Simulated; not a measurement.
**Amorphous carbon (207 atoms): a short ab initio trajectory**

Aim: follow amorphous carbon (207 atoms) for a short time with forces from DFT, then look at structure and electrons in the last frame.

Program: an electronic-structure code. Level of theory: Kohn-Sham DFT, PBE, PAW (set soft_2), plane waves. Results are calculated unless marked as measured.

### 1. The structure

The cell holds 207 atoms: 207 C. Its edges and angles: a = 12.722 Å, b = 12.722 Å, c = 12.722 Å, α = 90.0°, β = 90.0°, γ = 90.0°. 207 atoms (207 C) placed at random at 2 g/cm³, melted at 6000 K for 10 ps at fixed volume with the Tersoff potential (Tersoff, Phys. Rev. B 39, 5566 (1989)). Quenched from 6000 K to 300 K at 200 K/ps and fixed volume, held 5 ps, then minimised at fixed cell.

What the set-up can't give: The quench rate of 200 K/ps far exceeds what a furnace or splat quench reaches, so expect more defects and frozen-in strain than in a real sample. The network of bonds at the start is that of the classical potential that made the cell. The Brillouin zone is sampled at Γ only, in a cell whose shortest periodic width is 13 Å.

### 2. Dynamics started at 400 K

A Nosé–Hoover thermostat steers the temperature while disturbing the dynamics little. The time step is 1.0 fs.

input.yaml reads:

```yaml
crystal:
  lattice:
    - [12.7222, 0.0, 0.0]
    - [0.0, 12.7222, 0.0]
    - [0.0, 0.0, 12.7222]
  atoms:
    - { symbol: C, position: [0.23524, 0.09502, 0.36744] }
    - { symbol: C, position: [0.62445, 0.92175, 0.4928] }
    - { symbol: C, position: [0.65841, 0.73897, 0.03524] }
    - { symbol: C, position: [0.01331, 0.52612, 0.28128] }
    - { symbol: C, position: [0.88979, 0.11004, 0.33482] }
    - { symbol: C, position: [0.73252, 0.22093, 0.39289] }
    - { symbol: C, position: [0.66338, 0.39894, 0.45122] }
    - { symbol: C, position: [0.97625, 0.0961, 0.75709] }
    - { symbol: C, position: [0.76432, 0.83588, 0.66664] }
    - { symbol: C, position: [0.54007, 0.9755, 0.92286] }
    - { symbol: C, position: [0.93424, 0.27107, 0.65772] }
    - { symbol: C, position: [0.58286, 0.73009, 0.45045] }
    - { symbol: C, position: [0.10922, 0.79564, 0.13794] }
    - { symbol: C, position: [0.37083, 0.34251, 0.26528] }
    - { symbol: C, position: [0.34713, 0.23266, 0.4769] }
    - { symbol: C, position: [0.76562, 0.03097, 0.64988] }
    - { symbol: C, position: [0.61212, 0.02104, 0.00972] }
    - { symbol: C, position: [0.69429, 0.40508, 0.09362] }
    - { symbol: C, position: [0.50841, 0.5584, 0.89698] }
    - { symbol: C, position: [0.6714, 0.63481, 0.97561] }
    - { symbol: C, position: [0.03719, 0.36921, 0.06139] }
    - { symbol: C, position: [0.12455, 0.24039, 0.50474] }
    - { symbol: C, position: [0.89914, 0.17334, 0.70739] }
    - { symbol: C, position: [0.76502, 0.04382, 0.19491] }
    - { symbol: C, position: [0.86651, 0.93642, 0.8039] }
    - { symbol: C, position: [0.14798, 0.52637, 0.14614] }
    - { symbol: C, position: [0.39027, 0.31542, 0.82178] }
    - { symbol: C, position: [0.12544, 0.70378, 0.77199] }
    - { symbol: C, position: [0.72818, 0.62816, 0.74244] }
    - { symbol: C, position: [0.49411, 0.93856, 0.16774] }
    - { symbol: C, position: [0.95222, 0.44985, 0.75007] }
    - { symbol: C, position: [0.74897, 0.80266, 0.06058] }
    [... 169 atom lines left out ...]
    - { symbol: C, position: [0.23638, 0.91223, 0.92517] }
    - { symbol: C, position: [0.08532, 0.29774, 0.24109] }
    - { symbol: C, position: [0.45271, 0.40324, 0.78101] }
    - { symbol: C, position: [0.32995, 0.88612, 0.27337] }
    - { symbol: C, position: [0.15464, 0.63166, 0.68465] }
    - { symbol: C, position: [0.24244, 0.57162, 0.10534] }
kpoints:
  mp_grid: { grid: [1, 1, 1] }
hamiltonian:
  xc: pbe
scf:
  occupations: { method: fermi_dirac, width: 0.05 }
output:
  forces: true
md:
  timestep: 1.0
  n_steps: 46
  ensemble: nvt_nose_hoover
  temperature: 400
  initial_velocities: maxwell_boltzmann
  seed: 5787
```

On the command line:

```
> dft run input.yaml --threads 4 --pin off --max-ram 8192MiB --backend cpu --events-out ev --progress --plain --runs-dir out
```

Numbers of over 12 decimals in the logs are rounded to 6 here.

Log:

```text
Warning: md: disabling space-group detection — thermal motion breaks the input geometry's symmetry, so no spatial operation reduces the k-mesh or symmetrises the density; time reversal is kept, so that k and −k are solved as one point where they differ and the mesh holds both, and exact exchange and, on two spinor components, a DFT+U term hold to it where the run has them: [...]
Engine: dft, aarch64-unknown-linux-gnu
Pseudopotentials: kind: paw
Pseudopotential: C, paw, valence charge 4, recommended cutoff 420 eV (normal), C.paw
[... 5 lines on functional and potentials left out ...]
Crystal: 207 atoms, lattice volume = 2059.144 Å³
Basis set: ecut = 420 eV, 40243 PW (Γ), exchange–correlation on 180×180×180 points (8 copies of the dense FFT grid, shifted against one another)
Bands: 621, of which v1, the nominal top of the filled ones, is band 414 counted from 1 (413 counted from 0)
Symmetry: 1 space group operations
k-points: 1
[... 3 lines on functional and potentials left out ...]
Initial density: superposition of atomic densities (neutral atoms: chi_scale 0, normalization atom), corrected by the library's trained network
Initial wavefunctions: pseudopotential atomic-orbital guess
Functional: x = pbe(κ = 0.804, μ = 0.219515), c = pbe(β = 0.066725)
SCF iter   1: F=—  HF=-51719.748266 eV  |F-HF|=—  |Δ(HF+E_count)|=         —  Δρ=1.66e-2  dr2=1.28e1  ethr=1.77e-3  ⟨swp⟩=5.0  Hψ=2498  notcnv=0  defer=152
preconditioner: auto → LDOS  [metal: Δε(μ)=0.015 eV  Ē_g=13.209 eV  σ=0.050 eV  W_gap=0.07  n_scr=460 (ndim 8)  ℏωp=23.5 eV  f_vac=0.077  D(μ)=72.92/eV (n_scr^D=586)  β→1.0]
SCF iter   2: F=—  HF=-51718.763374 eV  |F-HF|=—  |Δ(HF+E_count)|=   9.85e-1  Δρ=7.65e-3  dr2=2.11e0  ethr=1.55e-3  ⟨swp⟩=2.0  Hψ=749  notcnv=0  defer=159
SCF iter   3: F=—  HF=-51718.655383 eV  |F-HF|=—  |Δ(HF+E_count)|=   1.08e-1  Δρ=2.80e-3  dr2=3.12e-1  ethr=2.55e-4  ⟨swp⟩=2.0  Hψ=639  notcnv=0  defer=159
SCF iter   4: F=—  HF=-51718.636232 eV  |F-HF|=—  |Δ(HF+E_count)|=   1.92e-2  Δρ=1.33e-3  dr2=5.38e-2  ethr=3.77e-5  ⟨swp⟩=2.0  Hψ=789  notcnv=0  defer=159
SCF iter   5: F=—  HF=-51718.631430 eV  |F-HF|=—  |Δ(HF+E_count)|=   4.80e-3  Δρ=5.75e-4  dr2=1.21e-2  ethr=6.49e-6  ⟨swp⟩=2.0  Hψ=545  notcnv=0  defer=159
SCF iter   6: F=—  HF=-51718.631002 eV  |F-HF|=—  |Δ(HF+E_count)|=   4.28e-4  Δρ=2.34e-4  dr2=1.94e-3  ethr=1.46e-6  ⟨swp⟩=2.0  Hψ=467  notcnv=0  defer=159
SCF iter   7: F=—  HF=-51718.630986 eV  |F-HF|=—  |Δ(HF+E_count)|=   1.57e-5  Δρ=8.13e-5  dr2=2.61e-4  ethr=2.35e-7  ⟨swp⟩=3.0  Hψ=838  notcnv=0  defer=159
SCF iter   8: F=—  HF=-51718.630946 eV  |F-HF|=—  |Δ(HF+E_count)|=   4.00e-5  Δρ=3.61e-5  dr2=5.31e-5  ethr=3.15e-8  ⟨swp⟩=2.0  Hψ=539  notcnv=0  defer=159
SCF iter   9: F=—  HF=-51718.630946 eV  |F-HF|=—  |Δ(HF+E_count)|=   3.13e-7  Δρ=1.72e-5  dr2=1.00e-5  ethr=6.41e-9  ⟨swp⟩=1.0  Hψ=621  notcnv=0  defer=159
SCF iter  10: F=—  HF=-51718.630945 eV  |F-HF|=—  |Δ(HF+E_count)|=   5.22e-7  Δρ=7.70e-6  dr2=2.13e-6  ethr=1.21e-9  ⟨swp⟩=2.0  Hψ=789  notcnv=0  defer=159
SCF iter  11: F=—  HF=-51718.630945 eV  |F-HF|=—  |Δ(HF+E_count)|=   9.39e-8  Δρ=3.38e-6  dr2=4.27e-7  ethr=2.57e-10  ⟨swp⟩=2.0  Hψ=463  notcnv=0  defer=159
SCF iter  12: F=-51718.630945 eV  HF=-51718.630945 eV  |F-HF|=4.83e-8  |Δ(HF+E_count)|=   7.52e-9  Δρ=1.27e-6  dr2=6.11e-8  ethr=1.21e-11  ⟨swp⟩=3.0  Hψ=1458  notcnv=0
SCF 1 converged in 12 iterations: F = -51718.630945 eV  dr2 = 6.11e-8
  greatest PAW one-centre occupation: 0.685 electrons in one spin orbital (limit 2), on the C atom at site 75 (counted from 0), in its partial waves of l = 0
md step     0: t =     0.00 fs  T =   400.0 K  F+E_penalty+E_count = -51718.63094499 eV  E_kin = 10.651024 eV  conserved = -51707.97992108 eV  (12 SCF iters)
[...]
md step     1: t =     1.00 fs  T =   405.2 K  F+E_penalty+E_count = -51718.77034941 eV  E_kin = 10.788722 eV  conserved = -51707.98162357 eV  (12 SCF iters)
[...]
md step     2: t =     2.00 fs  T =   432.3 K  F+E_penalty+E_count = -51719.49913264 eV  E_kin = 11.511205 eV  conserved = -51707.98787539 eV  (12 SCF iters)
md step     3: t =     3.00 fs  T =   477.8 K  F+E_penalty+E_count = -51720.72023984 eV  E_kin = 12.721572 eV  conserved = -51707.99834974 eV  (12 SCF iters)
md step     4: t =     4.00 fs  T =   535.5 K  F+E_penalty+E_count = -51722.27220048 eV  E_kin = 14.258792 eV  conserved = -51708.01225409 eV  (12 SCF iters)
md step     5: t =     5.00 fs  T =   597.6 K  F+E_penalty+E_count = -51723.94372035 eV  E_kin = 15.912548 eV  conserved = -51708.02805030 eV  (7 SCF iters)
md step     6: t =     6.00 fs  T =   655.3 K  F+E_penalty+E_count = -51725.50006219 eV  E_kin = 17.449837 eV  conserved = -51708.04327950 eV  (6 SCF iters)
md step     7: t =     7.00 fs  T =   700.6 K  F+E_penalty+E_count = -51726.72315020 eV  E_kin = 18.655109 eV  conserved = -51708.05466602 eV  (6 SCF iters)
md step     8: t =     8.00 fs  T =   727.9 K  F+E_penalty+E_count = -51727.46271788 eV  E_kin = 19.380920 eV  conserved = -51708.05881472 eV  (6 SCF iters)
md step     9: t =     9.00 fs  T =   736.0 K  F+E_penalty+E_count = -51727.68656593 eV  E_kin = 19.596796 eV  conserved = -51708.05377155 eV  (7 SCF iters)
md step    10: t =    10.00 fs  T =   729.0 K  F+E_penalty+E_count = -51727.50579296 eV  E_kin = 19.412546 eV  conserved = -51708.04096176 eV  (12 SCF iters)
md step    11: t =    11.00 fs  T =   715.5 K  F+E_penalty+E_count = -51727.14806185 eV  E_kin = 19.050946 eV  conserved = -51708.02560546 eV  (6 SCF iters)
md step    12: t =    12.00 fs  T =   704.9 K  F+E_penalty+E_count = -51726.87593762 eV  E_kin = 18.768532 eV  conserved = -51708.01399071 eV  (7 SCF iters)
md step    13: t =    13.00 fs  T =   704.7 K  F+E_penalty+E_count = -51726.89094013 eV  E_kin = 18.763425 eV  conserved = -51708.00946984 eV  (7 SCF iters)
md step    14: t =    14.00 fs  T =   718.2 K  F+E_penalty+E_count = -51727.27994464 eV  E_kin = 19.122643 eV  conserved = -51708.01147295 eV  (6 SCF iters)
md step    15: t =    15.00 fs  T =   744.5 K  F+E_penalty+E_count = -51728.01894707 eV  E_kin = 19.823303 eV  conserved = -51708.01812921 eV  (6 SCF iters)
md step    16: t =    16.00 fs  T =   779.6 K  F+E_penalty+E_count = -51729.00014090 eV  E_kin = 20.757897 eV  conserved = -51708.02820426 eV  (6 SCF iters)
md step    17: t =    17.00 fs  T =   817.2 K  F+E_penalty+E_count = -51730.05545612 eV  E_kin = 21.759061 eV  conserved = -51708.04006885 eV  (6 SCF iters)
md step    18: t =    18.00 fs  T =   849.9 K  F+E_penalty+E_count = -51730.98733753 eV  E_kin = 22.631694 eV  conserved = -51708.05059501 eV  (6 SCF iters)
md step    19: t =    19.00 fs  T =   871.4 K  F+E_penalty+E_count = -51731.61937446 eV  E_kin = 23.202617 eV  conserved = -51708.05636027 eV  (6 SCF iters)
md step    20: t =    20.00 fs  T =   877.8 K  F+E_penalty+E_count = -51731.85024414 eV  E_kin = 23.372819 eV  conserved = -51708.05547664 eV  (11 SCF iters)
md step    21: t =    21.00 fs  T =   869.3 K  F+E_penalty+E_count = -51731.68452899 eV  E_kin = 23.147617 eV  conserved = -51708.04818537 eV  (6 SCF iters)
md step    22: t =    22.00 fs  T =   850.0 K  F+E_penalty+E_count = -51731.23008235 eV  E_kin = 22.634142 eV  conserved = -51708.03646679 eV  (6 SCF iters)
md step    23: t =    23.00 fs  T =   826.6 K  F+E_penalty+E_count = -51730.66716247 eV  E_kin = 22.010737 eV  conserved = -51708.02338075 eV  (6 SCF iters)
[...]
md step    39: t =    39.00 fs  T =   880.1 K  F+E_penalty+E_count = -51733.82182655 eV  E_kin = 23.435332 eV  conserved = -51708.04283710 eV  (5 SCF iters)
md step    40: t =    40.00 fs  T =   871.9 K  F+E_penalty+E_count = -51733.71463284 eV  E_kin = 23.215406 eV  conserved = -51708.03765503 eV  (12 SCF iters)
md step    41: t =    41.00 fs  T =   870.4 K  F+E_penalty+E_count = -51733.78763864 eV  E_kin = 23.176710 eV  conserved = -51708.03342365 eV  (7 SCF iters)
md step    42: t =    42.00 fs  T =   877.8 K  F+E_penalty+E_count = -51734.10136028 eV  E_kin = 23.374561 eV  conserved = -51708.03453551 eV  (6 SCF iters)
md step    43: t =    43.00 fs  T =   893.2 K  F+E_penalty+E_count = -51734.63175114 eV  E_kin = 23.782615 eV  conserved = -51708.04229440 eV  (5 SCF iters)
md step    44: t =    44.00 fs  T =   911.8 K  F+E_penalty+E_count = -51735.25431436 eV  E_kin = 24.279203 eV  conserved = -51708.05313825 eV  (6 SCF iters)
md step    45: t =    45.00 fs  T =   927.5 K  F+E_penalty+E_count = -51735.79713313 eV  E_kin = 24.698000 eV  conserved = -51708.06136214 eV  (6 SCF iters)
[...]
md step    46: t =    46.00 fs  T =   935.4 K  F+E_penalty+E_count = -51736.12417691 eV  E_kin = 24.906755 eV  conserved = -51708.06375468 eV  (11 SCF iters)
SCF converged after 11 iterations
Free energy (F): -51736.124177 eV
Harris-Foulkes:  -51736.124177 eV  (|F-HF|=1.72e-8)
Internal energy: -51735.859934 eV  (E = F + TS)
E sigma→0 (E₀):  -51735.992055 eV
Entropy (-TS):   -0.264243 eV (-1.277 meV/atom)
Fermi energy:    5.625409 eV
--- Per-component energies (eV) ---
  E_band       = -2377.323837
  E_kinetic    = 18221.861979
  E_local      = -37044.557445  (includes V_loc(G=0)·N_el)
  E_nonlocal   = 5554.387483
  E_hartree    = 12137.681242
  E_xc         = -9752.096503
  E_vxc        = -12063.921593  (∫ρ·V_xc dr)
  E_paw        = -20493.477777  (= ΣΔE_a)
  E_vpaw       = -1320.458938  (= ΣTr[D̂ρ^β])
  E_aug_tail   = 0.001494  (compensation charges beyond the density's cutoff)
  E_ewald      = -20359.660407
  E_smearing   = -0.264243  (= −TS)
  E_closure    = -0.000000  (closes the sum)
  Σ components = -51736.124177   (vs F -51736.124177, Δ=0.00e0)
--- Forces (eV/Å), atoms counted from 1 ---
  atom   1  C     -0.77522484     0.55477945    -0.07603463
  atom   2  C     -0.15727924    -3.65389918    -1.11781423
  atom   3  C      1.88812168    -4.26929847    -0.95918603
  atom   4  C     -1.56592600    -1.18693741     0.79160723
  atom   5  C     -1.34400175     2.92444736     2.18554783
  atom   6  C      2.05763817    -1.95905518    -1.04451844
  atom   7  C     -0.09702011    -0.18500103     0.67423359
  atom   8  C     -0.90141720    -0.34923503     0.49358376
  atom   9  C      2.80136256     0.65287484    -0.93417656
  atom  10  C      0.24880655    -1.31808795     0.45036320
  atom  11  C     -0.49949125    -0.35121366     0.00867733
  atom  12  C      0.43569819     0.02342382     1.15440658
  atom  13  C     -0.77731393    -2.87159891    -3.43127329
  atom  14  C      0.56715150    -0.67748820     0.34560686
[...]
atom 206  C     -2.15629250     0.20013364     1.97021892
  atom 207  C      1.45215937     0.71546503    -1.07360211
  max |Σ_I F_I| component: 2.33e-5 eV/Å
--- MD trajectory: 46 steps, t = 0.0 → 46.0 fs ---
  final state: T = 935.4 K   F+E_penalty+E_count = -51736.12417691 eV   E_kin = 24.906755 eV
  conserved energy: peak-to-peak 8.383e-2 eV (4.050e-4 eV/atom) over 46.0 fs
```

It took 20 min on 4 threads of Arm Neoverse V2, shared host; peak memory 3.5 GiB.

In the SCF lines HF is the Harris–Foulkes energy and dr2 the Hartree energy of the density residual, in eV; the loop may stop once dr2 is under the threshold and the program's other checks hold. Hψ counts applications of the Hamiltonian.

The program notes that it switched symmetry off.

The trajectory, sampled:

| time (fs) | T (K) | potential (meV/atom) | conserved (meV/atom) |
| --- | --- | --- | --- |
| 0.0 | 400 | 0.0 | 0.00 |
| 3.0 | 478 | -10.1 | -0.09 |
| 6.0 | 655 | -33.2 | -0.31 |
| 9.0 | 736 | -43.7 | -0.36 |
| 12.0 | 705 | -39.8 | -0.16 |
| 15.0 | 744 | -45.4 | -0.18 |
| 18.0 | 850 | -59.7 | -0.34 |
| 21.0 | 869 | -63.1 | -0.33 |
| 25.0 | 797 | -54.9 | -0.13 |
| 28.0 | 845 | -62.5 | -0.20 |
| 31.0 | 939 | -76.3 | -0.35 |
| 34.0 | 951 | -79.5 | -0.34 |
| 37.0 | 906 | -75.6 | -0.31 |
| 40.0 | 872 | -72.9 | -0.28 |
| 43.0 | 893 | -77.3 | -0.30 |
| 46.0 | 935 | -84.5 | -0.40 |

Mean square displacement from the first frame to the last: C 0.10 Å².

Mean square displacement against time lag:

| time lag (fs) | mean square displacement (Å²) |
| --- | --- |
| 1.00 | 1.7e-4 |
| 2.00 | 6.6e-4 |
| 3.00 | 0.00147 |
| 4.00 | 0.00259 |
| 5.00 | 0.00400 |
| 6.00 | 0.00566 |
| 7.00 | 0.00755 |
| 8.00 | 0.00962 |
| 9.00 | 0.0119 |
| 10.00 | 0.0142 |
| 11.00 | 0.0167 |
| 12.00 | 0.0192 |
| 13.00 | 0.0217 |
| 14.00 | 0.0243 |
| 15.00 | 0.0269 |
| 16.00 | 0.0294 |
| 17.00 | 0.0320 |
| 18.00 | 0.0346 |
| 19.00 | 0.0371 |
| 20.00 | 0.0397 |
| 21.00 | 0.0422 |
| 22.00 | 0.0448 |
| 23.00 | 0.0474 |

Over the second half of 46 fs the temperature averages 888 K, rising from about 815 to 903 K (means over the first and last quarter of that half). The conserved energy stays within 0.40 meV/atom, peak to peak. The atoms reach a mean square displacement of 0.10 Å² at the end; the farthest move is 1.20 Å. The mean temperature of 888 K lies well off the 400 K of the input, so the thermostat hasn't yet brought the run to equilibrium. The count of bonds goes from 309 in the first frame to 308 in the last, by one set of cutoffs: 6 pairs passed out of them and 5 came within. The run spans 0.05 ps, too short for its means to be equilibrium values.

### 3. Distances and neighbours late in the run

The g(r) is a mean over the second half; what follows it is taken at the last frame.

Density 2.00 g/cm³, 9.948 Å³ an atom.

Mean of 13 frames. Pair distribution function in bins of 0.2 Å:

| r (Å) | total |
| --- | --- |
| 1.20 | 0.09 |
| 1.40 | 3.25 |
| 1.60 | 1.88 |
| 1.80 | 0.13 |
| 2.00 | 0.06 |
| 2.20 | 0.16 |
| 2.40 | 1.12 |
| 2.60 | 1.87 |
| 2.80 | 0.97 |
| 3.00 | 0.72 |
| 3.20 | 0.85 |
| 3.40 | 0.84 |
| 3.60 | 1.08 |
| 3.80 | 1.16 |
| 4.00 | 1.05 |
| 4.20 | 0.87 |
| 4.40 | 0.95 |
| 4.60 | 1.05 |
| 4.80 | 1.00 |
| 5.00 | 1.12 |
| 5.20 | 0.99 |
| 5.40 | 0.96 |
| 5.60 | 1.02 |
| 5.80 | 1.02 |
| 6.00 | 0.98 |
| 6.20 | 0.99 |

Bonds by pair of elements; cutoffs follow the first minimum of g(r), held within bounds set by covalent radii, and pairs that aren't listed don't count as bonded:

| pair A-B | cutoff (Å) | bonds | mean length (Å) | spread (Å) | shortest (Å) | B about A | A about B |
| --- | --- | --- | --- | --- | --- | --- | --- |
| C-C | 1.85 | 308 | 1.49 | 0.088 | 1.26 | 2.98 | 2.98 |

How many atoms have how many bonded neighbours:

| element | mean | 2 | 3 | 4 |
| --- | --- | --- | --- | --- |
| C | 2.98 | 15 | 182 | 10 |

Bond angles, per cent of each kind in bins of 5°:

| angle (°) | C-C-C |
| --- | --- |
| 45–50 | 0.5 |
| 50–55 | 0.2 |
| 55–60 | 0.6 |
| 60–65 | 0.0 |
| 65–70 | 0.2 |
| 70–75 | 0.3 |
| 75–80 | 0.3 |
| 80–85 | 0.2 |
| 85–90 | 0.5 |
| 90–95 | 0.6 |
| 95–100 | 1.9 |
| 100–105 | 6.4 |
| 105–110 | 8.4 |
| 110–115 | 14.5 |
| 115–120 | 20.1 |
| 120–125 | 18.0 |
| 125–130 | 11.0 |
| 130–135 | 7.6 |
| 135–140 | 3.9 |
| 140–145 | 2.2 |
| 145–150 | 0.2 |
| 150–155 | 0.6 |
| 155–160 | 0.2 |
| 160–165 | 0.6 |
| 165–170 | 0.8 |
| 170–175 | 0.0 |
| 175–180 | 0.2 |

Bond angles (no mean is given where the spread exceeds 20°):

| angle | count | mean (°) | spread (°) |
| --- | --- | --- | --- |
| C-C-C | 621 | 119 | 14.8 |

Bond length by coordination (bonds to H left out):

| element | coordination | atoms | mean bond length (Å) |
| --- | --- | --- | --- |
| C | 2 | 15 | 1.38 |
| C | 3 | 182 | 1.49 |
| C | 4 | 10 | 1.58 |

Rings of the network by King's shortest-path rule, up to 12 atoms, one path for each pair of neighbours; H, halogens, alkali and alkaline-earth atoms are left out, and the last column divides by all other atoms, bonded or not:

| ring size (atoms) | rings | per network atom |
| --- | --- | --- |
| 3 | 4 | 0.019 |
| 4 | 1 | 0.005 |
| 5 | 3 | 0.014 |
| 6 | 17 | 0.082 |
| 7 | 21 | 0.101 |
| 8 | 22 | 0.106 |
| 9 | 25 | 0.121 |
| 10 | 24 | 0.116 |
| 11 | 21 | 0.101 |
| 12 | 14 | 0.068 |

Counting bonds as in the table, 88 % of C atoms have 3 bonded neighbours. The C-C-C angle averages 119° with a spread of 15°. Read as hybridisation, 5 % of the carbon is sp3 and 88 % sp2. Bonds at C atoms with 2 neighbours average 1.38 Å, against 1.58 Å at those with 4. Rings of 9 atoms are the most common (16 % of those counted); sizes run from 3 to 12, where the search stops.

(Continued in part 2 of 2.)

[Logs are printed without paths, hosts, clocks, repeated set-up lines and the standing remarks that a program may print on its own settings, such as how far it seeks lower states.]

[Hosts, paths, dates, database ids (printed as entryN), source tags and the programs' standing remarks are cut or masked in the printed files.]
